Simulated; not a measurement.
# ZnCdSe2: band edges against volume, part 2 of 4

How does the volume move the gap of ZnCdSe2? The cell was relaxed beforehand at this level; its volume lies 5.9 % under that of the starting entry.

DFT PBEsol, scalar-relativistic, plane waves, PAW.

So far, gap on the ground-state mesh (eV): step 2 (tight relaxation) 0.629.

### Step 4. Bands over the whole zone, V/V0 1.06

Transport needs the bands over the whole zone. They are solved at fixed density on 12×12×12 points, with empty bands.

input.yaml reads:

```yaml
crystal:
  lattice:
    - [2.1078602435, 1.216973679, 6.9261908956]
    - [-2.1078602435, 1.216973679, 6.9261908956]
    - [0.0, -2.433947358, 6.9261908956]
  atoms:
    - { symbol: Zn, position: [0.5001474175, 0.5001474175, 0.5001474175] }
    - { symbol: Cd, position: [0.9987635328, 0.9987635328, 0.9987635328] }
    - { symbol: Se, position: [0.8700206921, 0.8700206921, 0.8700206921] }
    - { symbol: Se, position: [0.3810683575, 0.3810683575, 0.3810683575] }
kpoints:
  mp_grid: { grid: [12, 12, 12] }
  band_path:
    path:
      - [[0.0, 0.0, 0.0], [-0.5, -0.5, -0.5], [-0.5, -0.18724841, -0.81275159]]
      - [[-0.18724841, 0.18724841, -0.5], [0.0, 0.0, -0.5], [0.0, 0.0, 0.0], [0.0, 0.34362421, -0.34362421]]
      - [[-0.34362421, 0.0, -0.65637579], [-0.5, 0.0, -0.5], [0.0, 0.0, 0.0]]
    npoints: 8
hamiltonian:
  xc: pbesol
scf:
  occupations: { method: gaussian, width: 0.01 }
  n_extra_bands: 10
output:
  eigenvalues: true
  boltztrap: { nscf_kmesh: [12, 12, 12] }
checkpoint:
  read: start.run
  write: ck
  compress: false
  write_wavefunctions: false
  write_every: 100000
```

Launch:

```console
$ dft run input.yaml --threads 4 --pin off --max-ram 8192MiB --backend cpu --events-out ev --progress --plain --runs-dir out
```

Numbers of over 12 decimals in the logs are rounded to 6 here.

Output:

```text
Warning: checkpoint.read: basis.xc_grid differs: saved 2, current 1 (points along each axis for each point of the dense box; where the key is left out runs that use forces, runs that use the stress, dielectric runs by a finite field, finite-displacement phonons, runs of phonons.displacement_patterns under a GGA or a meta-GGA, phonons by method: dfpt, dielectric runs by the response, runs on support functions, runs on [...]
[...]
Crystal: 4 atoms, lattice volume = 106.603 Å³
Basis set: ecut = 420 eV, 2105 PW (Γ), FFT grids on a1−a3, a2−a3, a3
Bands: 42, of which v1, the nominal top of the filled ones, is band 32 counted from 1 (31 counted from 0)
Symmetry: 6 space group operations
[...]
k-points: 189 of 1728 (time reversal used)
[...]
SCF iter   2: F=-22315.710062 eV  HF=-22315.710062 eV  |F-HF|=7.28e-12  |Δ(HF+E_count)|=   2.60e-8  Δρ=2.70e-7  dr2=4.23e-11  ethr=1.00e-12  ⟨swp⟩=5.3  Hψ=26485  notcnv=0
SCF 1 converged in 2 iterations: F = -22315.710062 eV  dr2 = 4.23e-11
[...]
NSCF: frozen V_eff on 59 k-points
[...]
SCF converged after 2 iterations
Free energy (F): -22315.710062 eV
[...]
Internal energy: -22315.710062 eV  (E = F + TS)
E sigma→0 (E₀):  -22315.710062 eV
Fermi energy:    6.714655 eV
[...]
--- Band table (eV; the first three rows and the last of 189) ---
  k-point 0: bands = [... 28 lower, 5.5877, 6.3145, 6.4621, 6.4621, 6.9671, 8.7704, 12.1168, 12.1215, ... 6 higher]
  k-point 1: bands = [... 28 lower, 5.5268, 5.8104, 6.2806, 6.3703, 7.6296, 9.1037, 11.9170, 12.2420, ... 6 higher]
  k-point 2: bands = [... 28 lower, 4.9759, 5.3699, 6.0879, 6.1340, 8.4413, 9.7487, 11.5605, 12.1117, ... 6 higher]
  k-point 188: bands = [... 28 lower, 5.7766, 5.7766, 6.2100, 6.2100, 8.3603, 9.0640, 11.6914, 12.4283, ... 6 higher]
```

Wall time 22 s (4 threads of Intel Xeon Platinum 8559C (Emerald Rapids), shared host); peak memory 0.91 GiB; 86 s of CPU time.

This step gave:

| Property | Result |
| --- | --- |
| free energy | -22315.7101 eV |

Electronic bands along the path, in eV, zero at the Fermi level of the run; v1 is the highest filled band, c1 the lowest empty one:

```csv
point,v4,v3,v2,v1,c1,c2,c3,c4
Γ,-1.13,-0.40,-0.25,-0.25,0.25,2.06,5.40,5.41
halfway,-1.05,-1.05,-0.36,-0.36,1.22,2.15,5.12,5.56
T,-0.94,-0.94,-0.51,-0.51,1.65,2.35,4.98,5.71
halfway,-2.04,-1.87,-1.37,-1.15,3.13,3.38,4.34,4.58
H2,-2.91,-2.64,-1.78,-1.65,3.40,3.59,4.94,5.42
jump to H0,-2.91,-2.64,-1.78,-1.65,3.40,3.59,4.94,5.42
halfway,-2.80,-2.62,-1.95,-1.67,4.01,4.06,4.82,5.09
L,-2.47,-2.37,-1.87,-1.42,2.97,3.62,4.58,5.09
halfway,-2.52,-1.54,-0.97,-0.88,2.41,3.43,4.59,5.37
Γ,-1.13,-0.40,-0.25,-0.25,0.25,2.06,5.40,5.41
halfway,-2.70,-2.00,-1.50,-0.66,2.66,4.09,4.96,5.17
S0,-3.02,-2.59,-1.85,-1.65,3.33,3.93,4.83,5.38
jump to S2,-3.02,-2.59,-1.85,-1.65,3.33,3.93,4.83,5.38
halfway,-2.65,-2.06,-1.69,-1.27,2.71,3.01,3.91,5.39
F,-2.21,-2.19,-1.09,-0.98,1.91,2.71,3.17,5.98
halfway,-2.35,-1.72,-0.74,-0.65,1.92,3.31,4.82,5.63
Γ,-1.13,-0.40,-0.25,-0.25,0.25,2.06,5.40,5.41
```

The electronic bands as a text plot (rows in eV, shown from -5.0 to 4.6 only; labels by their first letter):

```
    4.4 |        +++++       +++++           ++ ++        +
    4.0 |                ++++               +     + +
    3.6 |          +++++++ + ++++++        +   +++ + +   +
    3.2 |        ++++++     +      +         ++   +++ ++++++++
    2.8 |       ++           +++++  +    ++ +       +++++     +
    2.4 |   +++++                 +  ++ +            +         +
    2.0 |+++  ++                   +   +   +          +++++++   +
    1.6 |   ++                           ++                  +
    1.2 |  +                        +                         +
    0.8 | +                          ++ +                      +
    0.4 |+                             +                        +
    0.0 |
   -0.4 |*******                    ********                 ****
   -0.8 | * ******                ** ** *** ***        ******* *
   -1.2 |***  *****             **  ********   *    ******    ***
   -1.6 |  *    ** *****************    *****   ******     ****
   -2.0 |        ***** **********  **    ** ***   ****  ***  **
   -2.4 |   *        **    ***    **       * ***** * *********
   -2.8 |    *        ******  *****        **********
   -3.2 |     ****      *        *          *     *        **
   -3.6 |    *  ***             *            **           *
   -4.0 |   *     ****    ******               ***       *
   -4.4 |  *       *******      ***         ****  ******* ***
   -4.8 |**           **********   *********    **********   ****
         Γ   T        H|H    L         Γ         S|S   F        Γ
```

On this path the gap is direct, 0.51 eV, with the valence top at Γ and the conduction bottom at Γ.

### Step 5. Curvature at the band edges, V/V0 1.06

The curvature is taken from levels at small steps around each extremum, in 13 directions and at two step lengths.

input.yaml, the sections that differ from step 4:

```yaml
kpoints:
  mp_grid: { grid: [12, 12, 12] }
output:
  eigenvalues: true
  eigenstates:
    kpoints:
      - [0.0, 0.0, 0.0]
      - [0.002683811, -0.002683811, 0.0]
      - [0.001549499, 0.001549499, -0.003098998]
      - [0.0088187, 0.0088187, 0.0088187]
      - [0.002993402, -0.00080208, -0.002191323]
      - [0.00080208, -0.002993402, 0.002191323]
      - [0.008133504, 0.004338022, 0.006235763]
      - [-0.004338022, -0.008133504, -0.006235763]
      [... 98 more points cut here ...]
# crystal, hamiltonian, scf, checkpoint: as in step 4
```

Output:

```text
[...]
Crystal: 4 atoms, lattice volume = 106.603 Å³
Basis set: ecut = 420 eV, 2105 PW (Γ), FFT grids on a1−a3, a2−a3, a3
Bands: 42, of which v1, the nominal top of the filled ones, is band 32 counted from 1 (31 counted from 0)
Symmetry: 6 space group operations
[...]
k-points: 189 of 1728 (time reversal used)
[...]
SCF iter   2: F=-22315.710062 eV  HF=-22315.710062 eV  |F-HF|=7.28e-12  |Δ(HF+E_count)|=   2.60e-8  Δρ=2.70e-7  dr2=4.23e-11  ethr=1.00e-12  ⟨swp⟩=5.3  Hψ=26485  notcnv=0
SCF 1 converged in 2 iterations: F = -22315.710062 eV  dr2 = 4.23e-11
[...]
SCF converged after 2 iterations
Free energy (F): -22315.710062 eV
[...]
Internal energy: -22315.710062 eV  (E = F + TS)
E sigma→0 (E₀):  -22315.710062 eV
Fermi energy:    6.714655 eV
[...]
--- Band table (eV; the first three rows and the last of 189) ---
  k-point 0: bands = [... 28 lower, 5.5877, 6.3145, 6.4621, 6.4621, 6.9671, 8.7704, 12.1168, 12.1215, ... 6 higher]
  k-point 1: bands = [... 28 lower, 5.5268, 5.8104, 6.2806, 6.3703, 7.6296, 9.1037, 11.9170, 12.2420, ... 6 higher]
  k-point 2: bands = [... 28 lower, 4.9759, 5.3699, 6.0879, 6.1340, 8.4413, 9.7487, 11.5605, 12.1117, ... 6 higher]
  k-point 188: bands = [... 28 lower, 5.7766, 5.7766, 6.2100, 6.2100, 8.3603, 9.0640, 11.6914, 12.4283, ... 6 higher]
```

Run time: 18 s. Hardware: 4 threads; peak memory 0.92 GiB.

This step gave:

* gap: 0.505 eV
* least direct gap at the extrema: 0.505 eV

Principal masses from central differences at 0.008 and 0.03 1/Å; none where several bands meet, where no mass tensor could be fitted or where the gap at the point is too small for a parabola. Band extrema:

```csv
band,point,k1,k2,k3,valleys in the zone,degeneracy,E - E_VBM (eV),direct gap there (eV),m1 (m_e),m2 (m_e),m3 (m_e),DOS mass of one valley (m_e),conductivity mass (m_e),non-parabolicity (1/eV)
conduction,Γ,0,0,0,1,1,0.505,0.505,0.0531,0.0531,0.0624,0.056,0.0559,1.7
valence,Γ,0,0,0,1,2,0,0.505,-,-,-,-,-,-
```

Cartesian directions of the cell. Directional masses, by row:

```csv
band,point,branch from the edge,offset from the edge (eV),m along 100 (m_e),m along 010 (m_e),m along 001 (m_e),m along 110 (m_e),m along 101 (m_e),m along 011 (m_e),m along 111 (m_e)
conduction,Γ,1,0,0.0531,0.0531,0.0624,0.0531,0.0574,0.0574,0.0559
valence,Γ,1,0,0.982,0.98,1.57,0.981,1.25,3.05,0.822
valence,Γ,2,0,0.053,0.053,1.57,0.053,0.103,0.0986,0.0807
```

The band alignment (eV, zero at the valence-band maximum):

```csv
,energy (eV)
conduction Γ,0.51
valence Γ,0.00
valence Γ,0.00
```

At V/V0 = 1.06 the gap is 0.51 eV, from Γ to Γ.

### Step 6. Another volume, V/V0 1.03

The next volume of the series.

The cell differs from the one that the last finished run ended in (a 7.341 → 7.287 Å, b 7.341 → 7.287 Å, c 7.341 → 7.287 Å).

input.yaml reads:

```yaml
crystal:
  lattice:
    - [2.0850969776, 1.2038313013, 6.8779169014]
    - [-2.0850969776, 1.2038313013, 6.8779169014]
    - [0.0, -2.4076626026, 6.8779169014]
  atoms:
    - { symbol: Zn, position: [0.5005948249, 0.5005948249, 0.5005948249] }
    - { symbol: Cd, position: [0.9981002981, 0.9981002981, 0.9981002981] }
    - { symbol: Se, position: [0.8697771916, 0.8697771916, 0.8697771916] }
    - { symbol: Se, position: [0.3815276853, 0.3815276853, 0.3815276853] }
kpoints:
  mp_grid: { grid: [12, 12, 12] }
hamiltonian:
  xc: pbesol
scf:
  occupations: { method: gaussian, width: 0.02 }
output:
  forces: true
  stress: true
  eigenvalues: true
relax:
  adjacent_minimum: "off"
  f_tol: 0.001
  max_steps: 60
  cell: { stress_tol: 0.02, fix: [volume] }
```

Output:

```text
[...]
Crystal: 4 atoms, lattice volume = 103.586 Å³
Basis set: ecut = 420 eV, 1991 PW (Γ), FFT grids on a1−a3, a2−a3, a3, exchange–correlation on 60×60×100 points (8 copies of the dense FFT grid, shifted against one another)
Bands: 39, of which v1, the nominal top of the filled ones, is band 32 counted from 1 (31 counted from 0)
Symmetry: 6 space group operations
[...]
--- Relaxed structure (5 steps of the walk, 5 accepted, 1 SCFs on fresh bases) ---
[...]
cell:  # Å, volume = 103.5858 Å³
    - [2.086516, 1.204651, 6.868565]
    - [-2.086516, 1.204651, 6.868565]
    - [0, -2.409301, 6.868565]
  atoms:
    - { symbol: Zn, position: [0.500368, 0.500368, 0.500368] }
    - { symbol: Cd, position: [0.998447, 0.998447, 0.998447] }
    - { symbol: Se, position: [0.869901, 0.869901, 0.869901] }
    - { symbol: Se, position: [0.381284, 0.381284, 0.381284] }
[key lines of the parts left out:]
SCF converged after 4 iterations
Free energy (F): -22315.752332 eV
Fermi energy:    7.146112 eV
P = ⅓ Tr σ = -1.5654 GPa (-15.654 kbar)
```

Wall time 74 s (4 threads); peak memory 0.94 GiB; 4.7 min of CPU time.

Step by step:

```csv
step,energy less that of the first step (eV),largest force component (eV/Å),pressure (GPa),volume (Å³)
1,0.0000,0.0387,-1.60,103.59
2,-0.0003,0.0179,-1.56,103.59
3,-0.0004,0.0041,-1.57,103.59
4,-0.0004,0.0015,-1.57,103.59
5,-0.0004,0.0004,-1.57,103.59
6*,-0.0004,0.0004,-1.57,103.59
```

Relaxation steps marked * repeat the geometry before them on a plane-wave basis chosen anew for their cell, so energy and pressure can jump there.

Forces are held to the 6 operations that the run works with; a distortion that breaks them can't arise in this run.

```csv
"conventional cell, symmetrised",before,after,change
a (Å),4.170,4.173,+0.1 %
b (Å),4.170,4.173,+0.1 %
c (Å),20.634,20.606,-0.1 %
volume (Å³/atom),25.90,25.90,-0.0 %
```

The relaxed structure:

```cif
data_structure
_symmetry_space_group_name_H-M 'P 1'
_symmetry_Int_Tables_number 1
_cell_length_a 7.2789
_cell_length_b 7.2789
_cell_length_c 7.2789
_cell_angle_alpha 33.315
_cell_angle_beta 33.315
_cell_angle_gamma 33.315
_cell_volume 103.59
loop_
_atom_site_label
_atom_site_type_symbol
_atom_site_fract_x
_atom_site_fract_y
_atom_site_fract_z
_atom_site_occupancy
Zn1 Zn 0.50037 0.50037 0.50037 1
Cd2 Cd 0.99845 0.99845 0.99845 1
Se3 Se 0.86990 0.86990 0.86990 1
Se4 Se 0.38128 0.38128 0.38128 1
```

### Step 7. Bands over the whole zone, V/V0 1.03

input.yaml reads:

```yaml
crystal:
  lattice:
    - [2.0865159673, 1.2046505554, 6.8685650684]
    - [-2.0865159673, 1.2046505554, 6.8685650684]
    - [0.0, -2.4093011108, 6.8685650684]
  atoms:
    - { symbol: Zn, position: [0.5003684342, 0.5003684342, 0.5003684342] }
    - { symbol: Cd, position: [0.998446553, 0.998446553, 0.998446553] }
    - { symbol: Se, position: [0.8699011168, 0.8699011168, 0.8699011168] }
    - { symbol: Se, position: [0.3812838959, 0.3812838959, 0.3812838959] }
kpoints:
  mp_grid: { grid: [12, 12, 12] }
  band_path:
    path:
      - [[0.0, 0.0, 0.0], [-0.5, -0.5, -0.5], [-0.5, -0.18717351, -0.81282649]]
      - [[-0.18717351, 0.18717351, -0.5], [0.0, 0.0, -0.5], [0.0, 0.0, 0.0], [0.0, 0.34358676, -0.34358676]]
      - [[-0.34358676, 0.0, -0.65641324], [-0.5, 0.0, -0.5], [0.0, 0.0, 0.0]]
    npoints: 8
hamiltonian:
  xc: pbesol
scf:
  occupations: { method: gaussian, width: 0.01 }
  n_extra_bands: 10
output:
  eigenvalues: true
  boltztrap: { nscf_kmesh: [12, 12, 12] }
checkpoint:
  read: start.run
  write: ck
  compress: false
  write_wavefunctions: false
  write_every: 100000
```

Output:

```text
[...]
Crystal: 4 atoms, lattice volume = 103.586 Å³
Basis set: ecut = 420 eV, 1973 PW (Γ), FFT grids on a1−a3, a2−a3, a3
Bands: 42, of which v1, the nominal top of the filled ones, is band 32 counted from 1 (31 counted from 0)
Symmetry: 6 space group operations
[...]
k-points: 189 of 1728 (time reversal used)
[...]
--- Band table (eV; the first three rows and the last of 189) ---
  k-point 0: bands = [... 28 lower, 5.9310, 6.6941, 6.8630, 6.8630, 7.4288, 9.2157, 12.4964, 12.5051, ... 6 higher]
  k-point 1: bands = [... 28 lower, 5.8662, 6.2110, 6.6613, 6.7665, 8.0853, 9.5570, 12.2982, 12.6292, ... 6 higher]
  k-point 2: bands = [... 28 lower, 5.3508, 5.6995, 6.4610, 6.5188, 8.9054, 10.2105, 11.9453, 12.5040, ... 6 higher]
  k-point 188: bands = [... 28 lower, 6.1223, 6.1223, 6.6040, 6.6040, 8.7975, 9.5424, 12.0963, 12.8127, ... 6 higher]
[key lines of the parts left out:]
SCF converged after 2 iterations
Free energy (F): -22315.752362 eV
Fermi energy:    7.145933 eV
```

It took 22 s on 4 threads; peak memory 0.9 GiB; 84 s of CPU time.

Electronic bands along the path, in eV, zero at the Fermi level of the run; v1 is the highest filled band, c1 the lowest empty one:

```csv
point,v4,v3,v2,v1,c1,c2,c3,c4
Γ,-1.22,-0.45,-0.28,-0.28,0.28,2.07,5.35,5.36
halfway,-1.14,-1.14,-0.40,-0.40,1.24,2.18,5.08,5.51
T,-1.02,-1.02,-0.54,-0.54,1.65,2.40,4.95,5.67
halfway,-2.17,-1.99,-1.47,-1.22,3.14,3.44,4.29,4.59
H2,-3.09,-2.78,-1.90,-1.77,3.37,3.56,4.95,5.44
jump to H0,-3.09,-2.78,-1.90,-1.77,3.37,3.56,4.95,5.44
halfway,-2.98,-2.76,-2.08,-1.78,4.05,4.11,4.76,5.08
L,-2.62,-2.51,-2.01,-1.50,2.93,3.63,4.57,5.10
halfway,-2.61,-1.65,-1.04,-0.94,2.44,3.43,4.55,5.37
Γ,-1.22,-0.45,-0.28,-0.28,0.28,2.07,5.35,5.36
halfway,-2.83,-2.14,-1.59,-0.72,2.70,4.14,4.91,5.16
S0,-3.20,-2.73,-1.96,-1.76,3.29,3.97,4.79,5.41
jump to S2,-3.20,-2.73,-1.96,-1.76,3.29,3.97,4.79,5.41
halfway,-2.81,-2.19,-1.79,-1.37,2.71,2.94,3.90,5.33
F,-2.35,-2.33,-1.18,-1.05,1.90,2.61,3.15,5.95
halfway,-2.47,-1.83,-0.81,-0.70,1.93,3.30,4.83,5.64
Γ,-1.22,-0.45,-0.28,-0.28,0.28,2.07,5.35,5.36
```

The electronic bands as a text plot (rows in eV, shown from -5.2 to 4.6 only; labels by their first letter):

```
    4.4 |       ++++++       ++++++          ++ ++        +
    4.0 |                ++++               +     + +
    3.6 |         ++++++++ + ++++++        +   +++ + +   +
    3.2 |        ++++++     +      +         ++   ++  ++++++++
    2.8 |     +++            +++++  +    ++ +       +++++     +
    2.3 |  +++  +                 +  ++ +  +         +         +
    1.9 |++   ++                   +   +              +++++++   +
    1.5 |   ++                      +    ++                  +
    1.1 |  +                                                  +
    0.7 | +                          ++ +                      +
    0.3 |+                             +                        +
   -0.1 |*                             *                        *
   -0.5 |********                   ********               ******
   -0.9 | * **  **                ** ** *  ****        ******  *
   -1.3 |***  *****          ***** ********    ***  *****     ***
   -1.7 |  *    ** **********   ***     *****     ****     ***
   -2.1 |        *****  ********   **    ******   *********  **
   -2.5 |   *        **    ***    **         ******* *********
   -2.9 |    *        ******  *****        ******* **
   -3.3 |     ****      **       *          *     *        **
   -3.8 |    *   ****           *            **           *
   -4.2 |   *     *  *   *******               ***       *
   -4.6 |  *       ******       ***         ****  ******* ***
   -5.0 |**           **********   *********    **********   ****
         Γ   T        H|H    L         Γ         S|S   F        Γ
```

The path shows a direct gap of 0.57 eV (valence top at Γ, conduction bottom at Γ).

### Step 8. Curvature at the band edges, V/V0 1.03

input.yaml, the sections that differ from step 7:

```yaml
kpoints:
  mp_grid: { grid: [12, 12, 12] }
output:
  eigenvalues: true
  eigenstates:
    kpoints:
      - [0.0, 0.0, 0.0]
      - [0.002656635, -0.002656635, 0.0]
      - [0.001533809, 0.001533809, -0.003067617]
      - [0.008745329, 0.008745329, 0.008745329]
      - [0.002963091, -0.000793958, -0.002169133]
      - [0.000793958, -0.002963091, 0.002169133]
      - [0.008062406, 0.004305357, 0.006183881]
      - [-0.004305357, -0.008062406, -0.006183881]
      [... 98 more points cut here ...]
# crystal, hamiltonian, scf, checkpoint: as in step 7
```

Output:

```text
[...]
Crystal: 4 atoms, lattice volume = 103.586 Å³
Basis set: ecut = 420 eV, 1973 PW (Γ), FFT grids on a1−a3, a2−a3, a3
Bands: 42, of which v1, the nominal top of the filled ones, is band 32 counted from 1 (31 counted from 0)
Symmetry: 6 space group operations
[...]
k-points: 189 of 1728 (time reversal used)
[...]
--- Band table (eV; the first three rows and the last of 189) ---
  k-point 0: bands = [... 28 lower, 5.9310, 6.6941, 6.8630, 6.8630, 7.4288, 9.2157, 12.4964, 12.5051, ... 6 higher]
  k-point 1: bands = [... 28 lower, 5.8662, 6.2110, 6.6613, 6.7665, 8.0853, 9.5570, 12.2982, 12.6292, ... 6 higher]
  k-point 2: bands = [... 28 lower, 5.3508, 5.6995, 6.4610, 6.5188, 8.9054, 10.2105, 11.9453, 12.5040, ... 6 higher]
  k-point 188: bands = [... 28 lower, 6.1223, 6.1223, 6.6040, 6.6040, 8.7975, 9.5424, 12.0963, 12.8127, ... 6 higher]
[key lines of the parts left out:]
SCF converged after 2 iterations
Free energy (F): -22315.752362 eV
Fermi energy:    7.145933 eV
```

Wall time 16 s (4 threads); peak memory 0.91 GiB; 61 s of CPU time.

Principal masses from central differences at 0.008 and 0.03 1/Å; none where several bands meet, where no mass tensor could be fitted or where the gap at the point is too small for a parabola. Band extrema:

```csv
band,point,k1,k2,k3,valleys in the zone,degeneracy,E - E_VBM (eV),direct gap there (eV),m1 (m_e),m2 (m_e),m3 (m_e),DOS mass of one valley (m_e),conductivity mass (m_e),non-parabolicity (1/eV)
conduction,Γ,0,0,0,1,1,0.5658,0.5658,0.0583,0.0583,0.0682,0.0614,0.0613,1.5
valence,Γ,0,0,0,1,2,0,0.5658,-,-,-,-,-,-
```

At V/V0 = 1.03 the gap is 0.57 eV, from Γ to Γ, against 0.51 eV (Γ to Γ) at 1.06.

(Part 2 of 4 ends here.)

[Launcher and loader lines and one remark on files are left out of these logs.]

[Logs are printed without paths, hosts, clocks, repeated set-up lines and the standing remarks that a program may print on its own settings, such as how far it seeks lower states.]

[Hosts, paths, dates, database ids (printed as entryN), source tags and the programs' standing remarks are cut or masked in the printed files.]
